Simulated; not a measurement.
**Bilayer T-CrTe2: surface electronic structure**

Aim: the bands that angle-resolved photoemission would see on bilayer T-CrTe2, and the vacuum level.

Method: DFT, PBEsol, plane-wave PAW, default files, scalar-relativistic, in the first sound run; inputs show where later runs differ.

This is a report of a sequence of runs, with most program output left out.

In doubt: warnings of the run leave room for a lower electronic state (steps 3, 4), so energies may not be the lowest and differences between runs may mislead.

### Step 1. The starting structure

Symmetry: P-3m1, No. 164, trigonal system. Conventional cell: a = 3.863 Å, b = 3.863 Å, c = 6.200 Å, α = 90.00°, β = 90.00°, γ = 120.00°. Te has 3 Cr at 2.71 Å nearest. Cr has 6 Te at 2.71 Å nearest. Farther neighbours and most contacts between anions are not listed.

### Step 2. The crystal that the slab is cut from

The crystal itself, as given and without relaxation, is the reference for what the surface changes.

input.yaml reads:

```yaml
crystal:
  lattice:
    - [3.8632595901, 0.0, 0.0]
    - [-1.9316297951, 3.3456809465, 0.0]
    - [0.0, 0.0, 6.1995532122]
  atoms:
    - { symbol: Te, position: [0.6666666667, 0.3333333333, 0.74787547] }
    - { symbol: Te, position: [0.3333333333, 0.6666666667, 0.25212453] }
    - { symbol: Cr, position: [0.0, 0.0, 0.5], spin: 3.0 }
magnetization:
  spin_polarized: true
kpoints:
  mp_grid: { grid: [6, 6, 4] }
scf:
  occupations: { method: fermi_dirac, width: 0.05 }
  n_extra_bands: 4
hamiltonian:
  xc: pbesol
  pseudopotentials: { kind: paw }
output:
  forces: true
  stress: true
```

On the command line:

```
> dft run input.yaml --threads 4 --pin off --max-ram 14336MiB --backend cpu --events-out ev --progress --plain --runs-dir out
```

Wall time 3 s (4 threads of Arm Neoverse V2, shared host); peak memory 0.44 GiB; 8.8 s of CPU time.

Numbers from this step:

```
free energy             : -17152.5847 eV
energy at zero smearing : -17152.5755 eV
smearing term TS        : 0.01829 eV
Fermi energy            : 9.555 eV
magnetization           : 2.453 μB
absolute magnetization  : 3.446 μB
site moments            : -0.1508, -0.1508, 2.708 μB
symmetry operations     : 12
pressure                : -3.834 GPa
```

At this lattice the functional leaves a pressure of -3.8 GPa, which narrows the bands against the functional's own equilibrium.

The run ends at a pressure of -3.83 GPa, with forces up to 0.20 eV/Å.

### Step 3. Relaxing the atoms

System of this step: CrTe2. The cell holds 6 atoms: 4 Te and 2 Cr. Cell: a = 3.863 Å, b = 3.863 Å, c = 24.273 Å, α = 90.0°, β = 90.0°, γ = 120.0°. It derives from CrTe2. How the cell was made: sheets cut from a layered crystal; 2 sheets. Regions: L1, 1 atom (1 Te); L2, 1 atom (1 Cr); L3, 1 atom (1 Te); rest, 3 atoms (2 Te and 1 Cr). Vacuum lies along c.

Levels and vacuum steps follow bond lengths, so the atoms are relaxed first. A dispersion term is on, which sets the spacing of the sheets.

input.yaml reads:

```yaml
crystal:
  lattice:
    - [3.86325959, 0.0, 0.0]
    - [-1.931629795, 3.345680946, 0.0]
    - [0.0, 0.0, 24.2729875447]
  atoms:
    - { symbol: Te, position: [0.666666667, 0.333333333, 0.691014549] }
    - { symbol: Cr, position: [0.0, 0.0, 0.627704783], spin: 3.0 }
    - { symbol: Te, position: [0.333333333, 0.666666667, 0.564395017] }
    - { symbol: Te, position: [0.666666667, 0.333333333, 0.435604983] }
    - { symbol: Cr, position: [0.0, 0.0, 0.372295217], spin: 3.0 }
    - { symbol: Te, position: [0.333333333, 0.666666667, 0.308985451] }
magnetization:
  spin_polarized: true
kpoints:
  mp_grid: { grid: [12, 12, 1] }
scf:
  occupations: { method: fermi_dirac, width: 0.05 }
  n_extra_bands: 8
hamiltonian:
  xc: pbesol
  pseudopotentials: { kind: paw }
  dispersion: d3bj
output:
  forces: true
  write_potential: true
  volumetric_format: []
relax:
  f_tol: 0.03
  max_steps: 45
```

It took 42 s on 4 threads; peak memory 1.1 GiB.

Step by step:

| step | energy less that of the first step (eV) | largest force component (eV/Å) |
| --- | --- | --- |
| 1 | 0.0000 | 0.4403 |
| 2 | -0.1214 | 0.2548 |
| 3 | -0.1916 | 0.2247 |
| 4 | -0.2000 | 0.0120 |
| 5 | -0.2000 | 0.0122 |

Forces are held to the 12 operations that the run works with; a distortion that breaks them can't arise in this run.

The atoms that moved most (Å):

| atom | dx | dy | dz | length |
| --- | --- | --- | --- | --- |
| Te6 | 0.000 | 0.000 | 0.382 | 0.382 |
| Te1 | 0.000 | 0.000 | -0.382 | 0.382 |
| Cr2 | 0.000 | 0.000 | -0.302 | 0.302 |
| Cr5 | 0.000 | 0.000 | 0.302 | 0.302 |
| Te3 | 0.000 | 0.000 | -0.247 | 0.247 |
| Te4 | 0.000 | 0.000 | 0.247 | 0.247 |

The relaxed structure:

```cif
data_structure
_symmetry_space_group_name_H-M 'P 1'
_symmetry_Int_Tables_number 1
_cell_length_a 3.8633
_cell_length_b 3.8633
_cell_length_c 24.2730
_cell_angle_alpha 90.000
_cell_angle_beta 90.000
_cell_angle_gamma 120.000
_cell_volume 313.73
loop_
_atom_site_label
_atom_site_type_symbol
_atom_site_fract_x
_atom_site_fract_y
_atom_site_fract_z
_atom_site_occupancy
Te1 Te 0.66667 0.33333 0.67529 1
Cr2 Cr 0.00000 0.00000 0.61525 1
Te3 Te 0.33333 0.66667 0.55421 1
Te4 Te 0.66667 0.33333 0.44579 1
Cr5 Cr 0.00000 0.00000 0.38475 1
Te6 Te 0.33333 0.66667 0.32471 1
```

This step gave:

```yaml
free_energy: -34307.3195 eV
energy_at_zero_smearing: -34307.3037 eV
smearing_term_ts: 0.03177 eV
fermi_energy: 2.392 eV
magnetization: 4.971 μB
absolute_magnetization: 6.656 μB
site_moments: -0.1212, 2.644, -0.1309, -0.1309, 2.644, -0.1212 μB
work_function_upper_face: 5.133 eV
work_function_lower_face: 5.133 eV
```

The relaxation ends 33 meV an atom lower, with a largest force component of 0.012 eV/Å.

### Step 4. Layer-resolved bands, DOS and potential

The main run: bands along the zone's path, each state's share in the top and middle regions, the DOS and the planar potential.

input.yaml reads:

```yaml
crystal:
  lattice:
    - [3.8632595898, 0.0, 0.0]
    - [-1.9316297949, 3.3456809462, 0.0]
    - [0.0, 0.0, 24.2729875447]
  atoms:
    - { symbol: Te, position: [0.6666666667, 0.3333333333, 0.6752866726] }
    - { symbol: Cr, position: [0.0, 0.0, 0.6152509771], spin: 3.0 }
    - { symbol: Te, position: [0.3333333333, 0.6666666667, 0.5542122557] }
    - { symbol: Te, position: [0.6666666667, 0.3333333333, 0.4457877443] }
    - { symbol: Cr, position: [0.0, 0.0, 0.3847490229], spin: 3.0 }
    - { symbol: Te, position: [0.3333333333, 0.6666666667, 0.3247133274] }
magnetization:
  spin_polarized: true
kpoints:
  mp_grid: { grid: [12, 12, 1] }
scf:
  occupations: { method: fermi_dirac, width: 0.05 }
  n_extra_bands: 10
hamiltonian:
  xc: pbesol
  pseudopotentials: { kind: paw }
output:
  forces: true
  write_potential: true
  volumetric_format: []
  dos:
    projected: true
    de: 0.05
    e_range: [-30, 12]
    method: { smearing: { sigma: 0.15, scheme: gaussian } }
  eigenstates:
    kpoints:
      - [0.33333333, 0.33333333, 0.0]
      - [0.31666667, 0.31666667, 0.0]
      - [0.3, 0.3, 0.0]
      - [0.28333333, 0.28333333, 0.0]
      - [0.26666667, 0.26666667, 0.0]
      - [0.25, 0.25, 0.0]
      # [... 40 more points ...]
      - [0.36666667, 0.26666667, 0.0]
      - [0.35, 0.3, 0.0]
    e_range: [-8.0, 4.0]
    unfold:
      supercell_matrix: [[1, 0, 0], [0, 1, 0], [0, 0, 1]]
      layers:
        axis: 3
        edges: [0.159921, 0.415268, 0.415368, 0.584631, 0.584731, 0.840079]
```

Wall time 39 s (4 threads); peak memory 1.2 GiB.

Numbers from this step:

```
free energy                                    : -34304.9532 eV
energy at zero smearing                        : -34304.9373 eV
zero of energy                                 : Fermi level
share of occupied states in no projected shell : 0.0106 of the occupied states in the window
DOS at the Fermi level                         : 3.784 states/eV/cell
```

A(k,E), total, spin up over k along the path and E. Zero: Fermi level.

Values in eV⁻¹, 12 rows by 16 columns, each cell a mean:
```
0.3 0.3 0.4 0.7 0.7 1.4 2.4 1.8 1.1 1.0 1.0 1.1 1.1 0.7 0.5 0.3
1.9 2.1 2.2 2.3 2.7 2.7 1.7 2.3 2.6 2.1 2.1 2.4 2.4 2.5 2.0 1.9
1.9 1.7 1.7 1.6 2.0 2.2 3.0 2.6 2.0 1.5 1.1 0.8 0.6 0.9 1.7 1.9
1.4 1.6 2.1 2.9 3.4 3.0 2.3 2.7 3.4 3.7 2.5 1.2 0.6 0.9 1.3 1.3
4.5 4.5 4.7 4.3 3.5 3.7 4.3 4.1 3.4 3.6 4.4 5.6 6.4 5.6 4.7 4.5
3.5 3.3 2.6 2.5 3.5 3.4 2.7 3.0 3.7 3.1 3.5 3.6 3.2 3.4 3.4 3.5
2.9 3.2 4.0 4.0 3.6 3.5 3.7 3.6 3.4 3.9 3.3 3.6 3.9 4.1 3.4 2.9
2.6 2.7 2.6 2.9 2.1 1.5 1.3 1.3 1.9 2.4 2.5 1.6 1.3 1.5 2.7 2.6
3.3 2.9 2.3 1.4 1.1 0.9 0.8 0.8 1.0 1.3 2.0 1.8 1.3 1.4 2.2 3.3
0.4 0.3 0.2 0.2 0.2 0.3 0.4 0.4 0.2 0.2 0.3 1.1 1.7 1.7 1.0 0.4
0.1 0.1 0.1 0.1 0.1 0.1 0.1 0.1 0.1 0.1 0.1 0.1 0.1 0.1 0.1 0.1
0.1 0.0 0.0 0.0 0.0 0.0 0.0 0.0 0.0 0.0 0.0 0.0 0.1 0.1 0.1 0.1
```
Columns: k along the path (Å⁻¹) from 0 to 2.57; rows upwards: E (eV) from -7.7 to 3.49.

A(k,E), total, spin dn over k along the path and E. Zero: Fermi level.

Values in eV⁻¹, 12 rows by 16 columns, each cell a mean:
```
3.06 3.10 3.08 3.03 3.35 2.91 1.77 2.38 3.09 2.98 2.96 2.61 2.32 2.82 3.03 3.06
4.80 4.62 4.56 4.41 4.08 2.84 2.11 2.45 3.58 4.07 3.82 3.57 3.44 3.62 4.19 4.77
1.89 1.94 1.98 2.08 2.45 3.98 5.89 4.79 2.93 2.30 2.24 2.31 2.40 2.42 2.13 1.91
0.29 0.31 0.42 1.15 1.81 2.98 3.04 3.37 2.39 1.63 1.14 0.64 0.56 0.41 0.31 0.29
1.75 1.88 2.10 2.35 2.78 2.44 1.20 1.68 2.77 2.69 2.72 2.28 2.17 1.95 1.82 1.75
2.90 2.54 2.94 3.25 3.33 2.88 3.65 3.30 2.94 3.23 3.25 4.16 4.30 3.95 3.08 2.93
1.68 2.83 2.91 2.54 2.21 1.54 0.79 1.09 2.02 2.22 1.73 1.58 1.64 2.19 2.34 1.65
2.98 2.28 2.35 2.15 1.21 0.86 0.83 0.83 0.99 1.68 2.01 1.52 1.20 1.27 2.22 3.00
2.79 2.58 1.76 1.03 0.96 0.93 0.89 0.91 0.95 1.02 1.70 2.00 1.59 1.84 2.42 2.76
0.23 0.21 0.15 0.11 0.11 0.15 0.19 0.17 0.12 0.11 0.16 0.59 1.33 1.07 0.43 0.24
0.08 0.07 0.06 0.05 0.05 0.05 0.05 0.05 0.05 0.05 0.06 0.08 0.10 0.10 0.08 0.08
0.04 0.04 0.04 0.03 0.03 0.03 0.03 0.03 0.03 0.03 0.03 0.04 0.04 0.04 0.04 0.04
```
Columns: k along the path (Å⁻¹) from 0 to 2.57; rows upwards: E (eV) from -7.7 to 3.49.

A(k,E), top over k along the path and E. Zero: Fermi level.

Values in eV⁻¹, 12 rows by 16 columns, each cell a mean:
```
1.40 1.43 1.42 1.50 1.57 1.64 1.59 1.60 1.61 1.56 1.59 1.46 1.36 1.45 1.46 1.41
2.94 2.91 2.85 2.75 2.68 2.09 1.41 1.79 2.45 2.56 2.55 2.59 2.56 2.66 2.69 2.92
1.66 1.56 1.55 1.52 1.75 2.33 3.15 2.68 1.91 1.52 1.37 1.25 1.24 1.37 1.62 1.67
0.73 0.81 1.03 1.59 1.90 1.96 1.61 1.88 1.98 1.94 1.37 0.70 0.45 0.51 0.67 0.72
2.66 2.67 2.75 2.56 2.32 2.30 2.30 2.27 2.26 2.34 2.75 3.12 3.43 3.11 2.76 2.67
2.35 2.13 2.04 2.11 2.51 2.47 2.49 2.49 2.51 2.32 2.46 2.88 2.83 2.82 2.39 2.36
1.68 2.23 2.50 2.41 2.19 2.00 1.82 1.90 2.09 2.33 1.87 1.79 1.85 2.05 2.08 1.67
2.07 1.77 1.74 1.67 1.22 0.94 0.85 0.88 1.09 1.41 1.67 1.14 0.87 0.93 1.58 2.07
1.50 1.40 1.00 0.67 0.62 0.58 0.53 0.56 0.61 0.67 0.95 1.11 0.98 1.05 1.29 1.48
0.16 0.14 0.11 0.09 0.09 0.14 0.20 0.17 0.11 0.09 0.13 0.45 0.76 0.68 0.35 0.16
0.05 0.05 0.04 0.04 0.04 0.04 0.04 0.04 0.04 0.04 0.04 0.06 0.07 0.07 0.06 0.05
0.03 0.03 0.03 0.02 0.02 0.02 0.02 0.02 0.02 0.02 0.03 0.03 0.03 0.03 0.03 0.03
```
Columns: k along the path (Å⁻¹) from 0 to 2.57; rows upwards: E (eV) from -7.7 to 3.49.

A(k,E), middle over k along the path and E. Zero: Fermi level.

Ten even steps from '0' (0.01 eV⁻¹) to '9' (4.29 eV⁻¹), each cell a mean:
```
111110011222222211111111110011
111112222222222222222111112111
221222223332223333222111111122
112223332322222221111111122211
111111112234553211111111111111
000000112347985332110011000000
000001123355345433321000000000
111113334431113444333322211111
222333333432223432333344433222
222333223322322333334444433222
554333455333333344444444444555
333344443221112234433455653333
223443332221112222222222245322
234223332111111123222222223542
443355420000000002431111111244
998863222111011122355211112479
222100000111111100002555566532
000000000000000000000022211000
000000000000000000000000000000
000000000000000000000000000000
000000000000000000000000000000
000000000000000000000000000000
```
Columns: k along the path (Å⁻¹) from 0 to 2.57; rows upwards: E (eV) from -7.7 to 3.49.

Peaks of A(k,E) at the labelled points: for each region the eleven nearest the zero at most, each over 6 % of that point's highest, and the highest may be left out; weight and spread sum the levels within three half widths or 0.3 eV, so near peaks share levels. Peaks of the spectral function, the first 40 of 99 rows:

| point | weight on | E (eV) | A (1/eV) | weight near the peak | rms spread of levels (eV) |
| --- | --- | --- | --- | --- | --- |
| K | total | -3.42 | 6.355 | 5 | 0.168 |
| K | total | -2.78 | 5.35 | 2 | 0.028 |
| K | total | -1.76 | 10.33 | 8 | 0.196 |
| K | total | -1 | 9.662 | 4 | 0.005 |
| K | total | -0.5 | 6.463 | 4 | 0.126 |
| K | total | -0.28 | 6.106 | 4 | 0.126 |
| K | total | 1.32 | 6.083 | 4 | 0.137 |
| K | total | 1.54 | 6.305 | 6 | 0.265 |
| K | total | 2.08 | 9.365 | 6 | 0.124 |
| K | total | 2.62 | 5.761 | 4 | 0.196 |
| K | total | 3.2 | 4.865 | 2 | 0 |
| K | top | -2.78 | 1.959 | 0.732 | 0.028 |
| K | top | -2.18 | 2.622 | 2.033 | 0.187 |
| K | top | -1.76 | 3.89 | 2.851 | 0.204 |
| K | top | -1 | 3.921 | 1.621 | 0.006 |
| K | top | -0.5 | 2.894 | 1.834 | 0.126 |
| K | top | -0.28 | 2.758 | 1.834 | 0.126 |
| K | top | 1.32 | 2.624 | 1.754 | 0.138 |
| K | top | 1.56 | 2.807 | 2.657 | 0.264 |
| K | top | 2.06 | 4.179 | 2.602 | 0.121 |
| K | top | 2.62 | 2.541 | 1.641 | 0.195 |
| K | top | 3.2 | 1.974 | 0.803 | 0 |
| K | middle | -4.36 | 5.385 | 3.809 | 0.156 |
| K | middle | -3.8 | 1.793 | 2.419 | 0.314 |
| K | middle | -3.42 | 1.298 | 0.941 | 0.176 |
| K | middle | -2.78 | 1.432 | 0.535 | 0.028 |
| K | middle | -1.98 | 3.041 | 2.295 | 0.171 |
| K | middle | -1 | 1.815 | 0.755 | 0.004 |
| K | middle | -0.5 | 0.672 | 0.33 | 0.126 |
| K | middle | 1.3 | 0.839 | 0.49 | 0.133 |
| K | middle | 2.22 | 1.392 | 0.991 | 0.225 |
| K | middle | 2.62 | 0.677 | 0.716 | 0.175 |
| K | middle | 3.2 | 0.916 | 0.394 | 0 |
| Γ | total | -2.62 | 8.798 | 4 | 0.033 |
| Γ | total | -1.74 | 8.378 | 4 | 0.064 |
| Γ | total | -1.14 | 13.22 | 6 | 0.034 |
| Γ | total | -0.5 | 5.489 | 2 | 0.003 |
| Γ | total | 0.58 | 10.88 | 9 | 0.173 |
| Γ | total | 0.9 | 13.08 | 14 | 0.269 |
| Γ | total | 1.2 | 13.22 | 10 | 0.17 |

The DOS has structure finer than the step of the table below, so its rows give means over 0.5 eV, whole bins alone (the curve runs from -14.5 to 4.28 eV). Peaks (eV: height): total -10.32: 8.86, -1.73: 8.65, -0.82: 9.62, 1.98: 11.0; Te 5p -4.33: 3.91, -3.42: 3.97, -2.52: 4.31, -1.73: 5.12; Cr 3d -2.42: 3.16, -1.62: 3.29, -0.82: 6.14, 1.98: 8.31; Te 5s -10.32: 7.95; Cr 4s -11.82: 0.402, -4.72: 0.275, -0.82: 0.129, 1.98: 0.184.

* holds the states left over by the projection beside any projected weight of its own. The DOS by E, zero at the Fermi level; means over each step; values in states/eV/cell:

| E (eV) | total | Te 5p | Cr 3d | Te 5s | Cr 4s | Cr 4p* |
| --- | --- | --- | --- | --- | --- | --- |
| -13.5 | 0 | 0 | 0 | 0 | 0 | 0 |
| -13.0 | 0.0245 | 5.6e-4 | 2.3e-5 | 0.0157 | 0.00821 | 8.2e-6 |
| -12.5 | 0.562 | 0.0199 | 0.00146 | 0.369 | 0.170 | 4.1e-4 |
| -12.0 | 1.26 | 0.0712 | 0.00808 | 0.856 | 0.320 | 0.00231 |
| -11.5 | 1.87 | 0.120 | 0.0238 | 1.40 | 0.321 | 0.00654 |
| -11.0 | 3.54 | 0.189 | 0.0949 | 3.01 | 0.230 | 0.0167 |
| -10.5 | 6.46 | 0.163 | 0.381 | 5.77 | 0.120 | 0.0277 |
| -10.0 | 2.29 | 0.0346 | 0.175 | 2.06 | 0.0146 | 0.00857 |
| -9.5 | 5.4e-4 | 6.6e-6 | 4.5e-5 | 4.8e-4 | 8.8e-7 | 2.0e-6 |
| -9.0 | 0 | 0 | 0 | 0 | 0 | 0 |
| -8.5 | 0 | 0 | 0 | 0 | 0 | 0 |
| -8.0 | 0 | 0 | 0 | 0 | 0 | 0 |
| -7.5 | 0 | 0 | 0 | 0 | 0 | 0 |
| -7.0 | 0 | 0 | 0 | 0 | 0 | 0 |
| -6.5 | 0 | 0 | 0 | 0 | 0 | 0 |
| -6.0 | 0 | 0 | 0 | 0 | 0 | 0 |
| -5.5 | 0.0977 | 0.0699 | 0.0131 | 0.00176 | 0.0123 | 6.3e-4 |
| -5.0 | 1.93 | 1.47 | 0.221 | 0.0509 | 0.181 | 0.0148 |
| -4.5 | 4.40 | 3.47 | 0.512 | 0.133 | 0.236 | 0.0420 |
| -4.0 | 3.04 | 2.35 | 0.349 | 0.129 | 0.179 | 0.0364 |
| -3.5 | 4.47 | 3.30 | 0.763 | 0.202 | 0.137 | 0.0706 |
| -3.0 | 4.63 | 3.20 | 1.12 | 0.129 | 0.0991 | 0.0787 |
| -2.5 | 7.04 | 4.05 | 2.72 | 0.0862 | 0.0873 | 0.0996 |
| -2.0 | 6.71 | 4.10 | 2.34 | 0.103 | 0.0528 | 0.114 |
| -1.5 | 6.85 | 3.87 | 2.73 | 0.101 | 0.0373 | 0.111 |
| -1.0 | 7.57 | 2.94 | 4.31 | 0.132 | 0.0883 | 0.0962 |
| -0.5 | 7.06 | 3.14 | 3.65 | 0.0914 | 0.0622 | 0.118 |
| 0.0 | 3.67 | 2.07 | 1.45 | 0.0380 | 0.0183 | 0.0915 |
| 0.5 | 1.82 | 1.30 | 0.445 | 0.0207 | 0.00518 | 0.0560 |
| 1.0 | 2.21 | 0.666 | 1.37 | 0.0468 | 0.0321 | 0.0967 |
| 1.5 | 5.75 | 1.34 | 4.01 | 0.129 | 0.0658 | 0.200 |
| 2.0 | 8.77 | 2.04 | 6.30 | 0.0746 | 0.126 | 0.227 |
| 2.5 | 4.85 | 2.24 | 2.29 | 0.124 | 0.0216 | 0.183 |
| 3.0 | 4.05 | 1.47 | 2.22 | 0.105 | 0.0391 | 0.207 |
| 3.5 | 2.77 | 1.12 | 1.43 | 0.0729 | 0.0175 | 0.134 |
| 4.0 | 0.299 | 0.128 | 0.142 | 0.00549 | 0.00704 | 0.0157 |

Sums over each group's atoms; a table of it gives point samples, which can step over narrow peaks. DOS of the group against E, zero at the Fermi level; 7 of 10 lines; values in states/eV:

| E (eV) | other layers: Te 5p | layer 2: Cr 3d | other layers: Cr 3d | layer 1: Te 5p | layer 3: Te 5p | other layers: Te 5s | layer 3: Te 5s |
| --- | --- | --- | --- | --- | --- | --- | --- |
| -13.5 | 0 | 0 | 0 | 0 | 0 | 0 | 0 |
| -13.0 | 1.2e-4 | 4.3e-6 | 4.3e-6 | 6.4e-5 | 5.2e-5 | 0.00335 | 0.00282 |
| -12.5 | 0.0103 | 6.7e-4 | 6.7e-4 | 0.00426 | 0.00602 | 0.203 | 0.171 |
| -12.0 | 0.0356 | 0.00394 | 0.00394 | 0.0104 | 0.0252 | 0.429 | 0.295 |
| -11.5 | 0.0597 | 0.0118 | 0.0118 | 0.0197 | 0.0400 | 0.682 | 0.458 |
| -11.0 | 0.0978 | 0.0472 | 0.0472 | 0.0328 | 0.0650 | 1.54 | 0.903 |
| -10.5 | 0.0818 | 0.189 | 0.189 | 0.0362 | 0.0456 | 2.93 | 1.14 |
| -10.0 | 0.0124 | 0.0682 | 0.0682 | 0.00433 | 0.00810 | 0.777 | 0.346 |
| -9.5 | 0 | 0 | 0 | 0 | 0 | 2.0e-5 | 1.1e-5 |
| -9.0 | 0 | 0 | 0 | 0 | 0 | 0 | 0 |
| -8.5 | 0 | 0 | 0 | 0 | 0 | 0 | 0 |
| -8.0 | 0 | 0 | 0 | 0 | 0 | 0 | 0 |
| -7.5 | 0 | 0 | 0 | 0 | 0 | 0 | 0 |
| -7.0 | 0 | 0 | 0 | 0 | 0 | 0 | 0 |
| -6.5 | 0 | 0 | 0 | 0 | 0 | 0 | 0 |
| -6.0 | 0 | 0 | 0 | 0 | 0 | 0 | 0 |
| -5.5 | 0.0100 | 0.00194 | 0.00194 | 0.00376 | 0.00624 | 2.0e-4 | 2.3e-5 |
| -5.0 | 0.723 | 0.109 | 0.109 | 0.187 | 0.536 | 0.0245 | 0.00781 |
| -4.5 | 1.79 | 0.274 | 0.274 | 0.425 | 1.36 | 0.0678 | 0.0204 |
| -4.0 | 1.10 | 0.156 | 0.156 | 0.559 | 0.542 | 0.0625 | 0.0338 |
| -3.5 | 1.87 | 0.431 | 0.431 | 1.15 | 0.718 | 0.113 | 0.0668 |
| -3.0 | 1.55 | 0.545 | 0.545 | 0.885 | 0.665 | 0.0637 | 0.0391 |
| -2.5 | 2.10 | 1.52 | 1.52 | 1.10 | 1.00 | 0.0418 | 0.0219 |
| -2.0 | 2.00 | 1.09 | 1.09 | 1.02 | 0.972 | 0.0492 | 0.0276 |
| -1.5 | 1.91 | 1.33 | 1.33 | 1.19 | 0.721 | 0.0493 | 0.0210 |
| -1.0 | 1.50 | 2.17 | 2.17 | 0.747 | 0.751 | 0.0699 | 0.0350 |
| -0.5 | 1.69 | 1.77 | 1.77 | 0.931 | 0.760 | 0.0465 | 0.0324 |
| 0.0 | 1.04 | 0.727 | 0.727 | 0.521 | 0.521 | 0.0182 | 0.0146 |
| 0.5 | 0.659 | 0.210 | 0.210 | 0.333 | 0.326 | 0.0101 | 0.00646 |
| 1.0 | 0.297 | 0.609 | 0.609 | 0.167 | 0.130 | 0.0205 | 0.0123 |
| 1.5 | 0.670 | 1.99 | 1.99 | 0.391 | 0.279 | 0.0669 | 0.0406 |
| 2.0 | 1.04 | 3.56 | 3.56 | 0.532 | 0.510 | 0.0338 | 0.0163 |
| 2.5 | 1.18 | 1.02 | 1.02 | 0.572 | 0.607 | 0.0617 | 0.0295 |
| 3.0 | 0.730 | 1.13 | 1.13 | 0.363 | 0.366 | 0.0515 | 0.0246 |
| 3.5 | 0.634 | 0.804 | 0.804 | 0.275 | 0.359 | 0.0432 | 0.0180 |
| 4.0 | 0.0400 | 0.0423 | 0.0423 | 0.0191 | 0.0209 | 0.00110 | 4.2e-4 |

(Part 1 of 3 ends here.)

[Logs are printed without paths, hosts, clocks, repeated set-up lines and the standing remarks that a program may print on its own settings, such as how far it seeks lower states.]

[Hosts, paths, dates, database ids (printed as entryN), source tags and the programs' standing remarks are cut or masked in the printed files.]

[Maps of the electrostatic potential energy from the program leave out the sawtooth potential of an applied field or a dipole correction, so their vacuum need not be flat; work functions include it.]
